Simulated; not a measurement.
# Lu_Al (0) in a 80-atom cell of Al2O3 (R-3c), part 2 of 2

One charge state (0) of a substitutional impurity in Al2O3 (R-3c), run in a cell of 80 host atoms with 1 Al taken out and 1 Lu put in.

Plane-wave PAW DFT, PBEsol; relaxation and single points of a defect supercell.

So far: The starting structure; Geometry, PBEsol.

## 3. Single point

Level of this step: plane-wave PAW DFT, PBEsol; single point of a neutral defect supercell on the structure relaxed with PBEsol; PAW set soft_1.

The relaxed structure is kept and the sampling changed to a 2×2×2 shifted mesh. This run also reports how far each state near the gap is spread.

The sampling is now a 2×2×2 shifted mesh.

The input, q0.point/input.yaml:

```yaml
crystal:
  checkpoint: "../q0.relax.run"
  host: checkpoint
basis:
  ecutwfc: 420
  xc_grid: 2
hamiltonian:
  xc: pbesol
  pseudopotentials: { kind: paw, paw: { folder: soft_1 }, xc_functional: pbe }
kpoints:
  mp_grid: { grid: [2, 2, 2], shift: [0.5, 0.5, 0.5] }
scf:
  occupations: { method: fermi_dirac, width: 0.01 }
  max_iter: 60
output:
  forces: true
  eigenvalues: true
  charged_corrections:
    epsilon: [3.29, 3.29, 3.26]
    static_epsilon: [9.66, 9.66, 11.75]
    defect_position: [0.426023, 0.426023, 0.426023]
  eigenstates: { localisation: true }
  populations: true
  band_densities: [{ bands: [v1, v1] }, { bands: [c1, c1] }]
  write_density: true
  write_potential: true
  volumetric_format: npy
checkpoint:
  read: "../q0.relax.run"
  write: "../q0.point.run"
  compress: false
  write_wavefunctions: false
  write_every: 100000
```

The run is started by

```
$ dft run input.yaml --threads 4 --pin off --max-ram 7536MiB --backend cpu --events-out ev --progress --plain --runs-dir out
```

Numbers of over 12 decimals in the logs are rounded to 6 here.

Log:

```text
[...]
crystal.checkpoint: the structure is that of <dir>, a `relax` run, at its step 6: its result, under pbesol at a charge of 0 e; 80 atoms read, 0 with a starting moment; crystal.structure_sha256 for this input is
Lu: projections on atomic orbitals take those of the free atom [Kr 4d10] 4f14 5s2 5p6 5d1 6s2, of charge +0.00 (hamiltonian.pseudopotentials.projection_atoms); the dataset's partial waves leave at most 4.6e-5 of an orbital's norm unspanned inside its sphere
[...]
Crystal: 80 atoms, lattice volume = 684.717 Å³
Basis set: ecut = 420 eV, 13355 PW (Γ), exchange–correlation on 144×144×144 points (8 copies of the dense FFT grid, shifted against one another)
Bands: 283, of which v1, the nominal top of the filled ones, is band 203 counted from 1 (202 counted from 0)
Symmetry: 1 space group operations
[...]
k-points: 4 of 8 (time reversal used)
[...]
SCF iter   6: F=-57918.087542 eV  HF=-57918.087542 eV  |F-HF|=4.15e-8  |Δ(HF+E_count)|=   1.73e-7  Δρ=3.87e-6  dr2=7.07e-8  ethr=2.46e-11  ⟨swp⟩=9.0  Hψ=7593  notcnv=0
SCF 1 converged in 6 iterations: F = -57918.087542 eV  dr2 = 7.07e-8
[...]
SCF converged after 6 iterations
Free energy (F): -57918.087542 eV
[...]
Internal energy: -57918.087542 eV  (E = F + TS)
E sigma→0 (E₀):  -57918.087542 eV
Fermi energy:    11.258008 eV
[...]
--- Forces (eV/Å), atoms counted from 1 ---
  atom   1  Al     0.00127149    -0.00038244     0.01000719
  atom   2  Lu    -0.00056247    -0.00123989     0.01952757
  [... 15 atoms left out ...]
  atom  18  O     -0.00127826     0.00132504     0.00394057
  [... 1 atom left out ...]
  atom  20  O     -0.01151109     0.00363493    -0.01405858
  [... 4 atoms left out ...]
  atom  25  O      0.00278025     0.00035169     0.00291288
  atom  26  O      0.00730750     0.01180451    -0.01416465
  [... 20 atoms left out ...]
  atom  47  O     -0.00000466    -0.00239874     0.00291921
  [... 1 atom left out ...]
  atom  49  O      0.00394882    -0.01214950    -0.01315893
  [... 3 atoms left out ...]
  atom  53  Al    -0.00383592     0.00038360     0.00206937
  [... 9 atoms left out ...]
  atom  63  Al     0.00220823    -0.00488821     0.00354548
  [... 17 atoms left out ...]
  max |Σ_I F_I| component: 1.04e-4 eV/Å
--- Band table (eV) ---
[...]
[... further k-points left out ...]
--- Löwdin populations: 80 sites ---
  site symbol       q [e]
     0     Al      1.7486
     1     Lu     24.0466
  [... 15 atoms left out ...]
    17      O      6.7360
  [... 1 atom left out ...]
    19      O      6.7133
  [... 4 atoms left out ...]
    24      O      6.7360
    25      O      6.7133
  [... 20 atoms left out ...]
    46      O      6.7359
  [... 1 atom left out ...]
    48      O      6.7133
  [... 3 atoms left out ...]
    52     Al      1.7442
  [... 9 atoms left out ...]
    62     Al      1.7442
  [... 17 atoms left out ...]
  spilling = 0.007440 (of n_electrons = 406.000000)
--- Band densities, each state counted as filled ---
  window                                       electrons  max residual (eV)  cut levels
  bands: [v1, v1]                               2.000000             1.0e-9           0
  bands: [c1, c1]                               2.000000             5.7e-5           0
```

Run time: 65 s. Hardware: 4 threads of Arm Neoverse V2, shared host; peak memory 3.7 GiB.

Under PBEsol at a 2×2×2 shifted mesh the largest force component on this structure is 0.02 eV/Å.

States next to the filling edge at the first k-point, on the run's own zero (eigenstates.tsv). The participation number counts the atoms that a state is spread over, of 80; bands count from 0.

```
spin  band  energy (eV)  occupation  participation  largest share on  share
both   197        7.718        2.00           34.6               O59   0.04
both   198        7.771        2.00           47.7               Lu2   0.04
both   199        7.848        2.00           46.4                O9   0.04
both   200        8.091        2.00            8.2               Lu2   0.30
both   201        8.175        2.00           13.6               Lu2   0.20
both   202        8.219        2.00           13.9               Lu2   0.19
both   203       14.296        0.00           77.3               Lu2   0.02
both   204       15.407        0.00            5.1               Lu2   0.42
both   205       15.477        0.00            4.1               Lu2   0.47
both   206       15.486        0.00            4.1               Lu2   0.47
both   207       15.813        0.00           77.0               Lu2   0.02
```

Under PBEsol at the first k-point of a 2×2×2 shifted mesh, the highest filled state is spread over 14 of 80 atoms, and the lowest empty one, 6.08 eV above it, is spread over 77 of 80 atoms.

Valence electrons by atom (Löwdin), nearest atoms first, with the excess over far atoms of the same element, which can also hold differences between inequivalent host sites (the log counts sites from 0):

```
atom  distance from the centre (Å)  electrons  excess
 Lu2                          0.23     24.047       -
 O47                          2.06      6.736  -0.038
 O18                          2.07      6.736  -0.038
 O25                          2.07      6.736  -0.038
 O49                          2.11      6.713  -0.061
 O26                          2.12      6.713  -0.061
 O20                          2.12      6.713  -0.061
 Al1                          2.64      1.749   0.006
```

Smooth density of the highest filled band in the ac plane at fractional y = 0.426, through the centre, with atoms of Lu and O and Al within 0.45 Å of it.

Ten steps, logarithmic in the rise over the least value, from '_' (0.00 × 1e-1 Å⁻³) to '@' (9.84 × 1e-1 Å⁻³), each cell a mean:
```
__________________________________________________________
__________________________________________________________
__________________________________________________________
__________________________________________________________
__________________________________________________________
________..::::..__________________________________________
__________::----__________....__________________________..
__________..::::::::..______..____________________________
______________..====::..__________________________________
________________::--::..__________________________________
____________________....__________________________________
____________________::++==..______________________________
____________________::##@@##--____________________________
__________....______..**@@@@##::__________________________
____________..________::++%%##::__________________________
__________________________::==::__________________________
__________________________..______________________________
__________________________..--::__________________________
________________________..::----::________________________
__________________..____..::==--....______________________
______________..__..______..----::________________________
____________________________........______________________
__________________________________________________________
__________________________________________________________
```
Columns run along a (10.3 Å), rows up along c (10.3 Å). Atoms in or near the plane, at fractional coordinates: Lu at (0.43, 0.43), O at (0.03, 0.22), O at (0.28, 0.13), Al at (0.42, 0.93), O at (0.03, 0.72), O at (0.25, 0.65), Al at (0.93, 0.43), O at (0.53, 0.21), O at (0.77, 0.13), Al at (0.92, 0.93), O at (0.53, 0.72), O at (0.78, 0.62).

Smooth density of the lowest empty band in the ac plane at fractional y = 0.426, through the centre, with atoms of Lu and O and Al within 0.45 Å of it.

Values in units of 1e-2 Å⁻³, 13 rows by 16 columns, each cell a mean:
```
0.2 0.1 0.1 0.1 0.1 0.2 0.2 0.3 0.3 0.2 0.1 0.0 0.1 0.2 0.2 0.2
0.2 0.1 0.1 0.1 0.1 0.2 0.4 0.5 0.5 0.3 0.2 0.1 0.1 0.1 0.2 0.2
0.2 0.2 0.1 0.0 0.1 0.2 0.1 0.3 0.6 0.5 0.3 0.3 0.3 0.2 0.1 0.1
0.7 0.1 0.3 0.2 0.5 0.1 0.2 1.4 2.2 0.2 0.2 0.1 0.2 0.2 0.1 0.3
0.3 0.1 0.3 0.3 0.5 0.3 0.9 0.9 1.8 0.4 0.2 0.1 1.0 0.6 0.1 0.1
0.2 0.1 0.2 0.2 0.1 0.6 1.3 4.6 3.1 1.1 0.5 0.3 0.2 0.2 0.1 0.2
0.3 0.1 0.1 0.1 0.3 1.1 2.7 3.7 6.9 3.3 0.8 0.1 0.2 0.4 0.2 0.4
0.3 0.1 0.1 0.0 0.2 3.3 7.6 3.2 2.1 2.3 1.1 0.1 0.1 0.4 0.4 0.2
0.3 0.2 0.1 0.1 0.1 0.9 3.4 1.8 1.0 0.4 0.7 0.5 0.2 0.2 0.4 0.3
0.3 0.1 0.1 0.1 0.1 0.2 0.2 0.4 0.4 0.1 0.2 0.2 0.2 0.3 0.1 0.3
0.9 0.1 0.1 0.1 0.4 0.2 0.0 0.4 1.0 0.1 0.1 0.1 0.8 0.2 0.1 0.3
0.1 0.1 0.2 0.1 0.3 0.4 0.0 0.1 0.1 0.2 0.3 0.2 0.5 0.5 0.1 0.2
0.2 0.2 0.2 0.1 0.1 0.1 0.2 0.3 0.2 0.3 0.3 0.2 0.2 0.2 0.2 0.3
```
Columns run along a (10.3 Å), rows up along c (10.3 Å). Atoms in or near the plane, at fractional coordinates: Lu at (0.43, 0.43), O at (0.03, 0.22), O at (0.28, 0.13), Al at (0.42, 0.93), O at (0.03, 0.72), O at (0.25, 0.65), Al at (0.93, 0.43), O at (0.53, 0.21), O at (0.77, 0.13), Al at (0.92, 0.93), O at (0.53, 0.72), O at (0.78, 0.62).

Electrostatic potential energy in the ac plane at fractional y = 0.426, through the centre, with atoms of Lu and O and Al within 0.45 Å of it. With pseudopotentials it is smooth inside the atoms' cores, unlike the true potential.

Ten even steps from '0' (-26 eV) to '9' (14 eV), each cell a mean:
```
89999999865885699999999756865
68999988875899579999988866997
57999887887578558999887886687
57899876678765568999866788655
78999976568887778999865578887
58999987657885579999976567874
03899842477883016999976678871
11689940048997203899941278996
86788984128999855888971028999
99988898768889999888996327999
99999999875568999999999867899
99999999851003789999998755568
89999999861000168999999756865
58999988884000027999988866997
57999987887400016899888886687
57899876678853236899876788655
78999875567888777899875578887
58999987556886588999986557874
03899986677883027999976677871
11589972148997102799940278996
86788984005999844789971028999
99988898525899999888997337999
99999999877789999999999877899
99999999865557999999998755568
```
Columns run along a (10.3 Å; values clipped at the 3rd and 97th percentile), rows up along c (10.3 Å). Atoms in or near the plane, at fractional coordinates: Lu at (0.43, 0.43), O at (0.03, 0.22), O at (0.28, 0.13), Al at (0.42, 0.93), O at (0.03, 0.72), O at (0.25, 0.65), Al at (0.93, 0.43), O at (0.53, 0.21), O at (0.77, 0.13), Al at (0.92, 0.93), O at (0.53, 0.72), O at (0.78, 0.62).

From the caveats of place-levels on the PBEsol run of this state at a 2×2×2 shifted mesh, each cut to its opening words:

- charge 0: its alignment with the host at atomic sites is doubtful: the mean over the far sites moves by -0.0697 eV from their farther parts to their nearer, more than [...]
- charge 0: its displacements don't fall off away from the defect: farther atoms stand 0.014 Å off the host's places

## 4. Results

- charge: 0
- total moment: none, the run has no spin polarisation
- energy gained in the first finished relaxation of this state as set up: 6.35 eV, from the randomly displaced start
- largest displacement from the ideal sites: 0.27 Å
- neighbours of Lu2: O 2.03, O 2.03, O 2.03, O 2.23, O 2.23, O 2.23 Å
- move of Lu2 off its site: 0.23 Å
- highest filled state at the first k-point: spread over 14 of 80 atoms
- lowest empty state at the first k-point: 6.08 eV above it, spread over 77 of 80 atoms

In words: At charge 0 the cell relaxes by 6.35 eV from its start (a figure that depends in part on that start) in its first finished relaxation; after the last one (PBEsol) atoms stand up to 0.27 Å from the ideal sites; at the first k-point the highest filled state is spread over 14 of 80 atoms and the lowest empty one lies 6.08 eV above it. place-levels (PBEsol) holds charge 0 at 0 μB, and puts (+1/0) at 0.00 eV (with band filling) and (0/−1) at 6.04 eV (with band filling) above the valence top, with a gap of 6.04 eV. The energy fell by 6.346 eV from the randomly displaced start; against the sites as typed, O20 ends farthest off, by 0.27 Å, once the mean shift is taken out. What this leaves open: PBEsol makes the gap too small and tends to spread out bound carriers; spin–orbit coupling, which can matter with heavy atoms, is left out.

[Logs are printed without paths, hosts, clocks, repeated set-up lines and the standing remarks that a program may print on its own settings, such as how far it seeks lower states.]

[Hosts, paths, dates, database ids (printed as entryN), source tags and the programs' standing remarks are cut or masked in the printed files.]

[A defect's name tells the site on which it was built; relaxed atoms can leave that site.]

[For some hosts the program warned that the k-mesh of the response run may be too coarse for force constants and the static dielectric constant; such warnings are not shown here.]
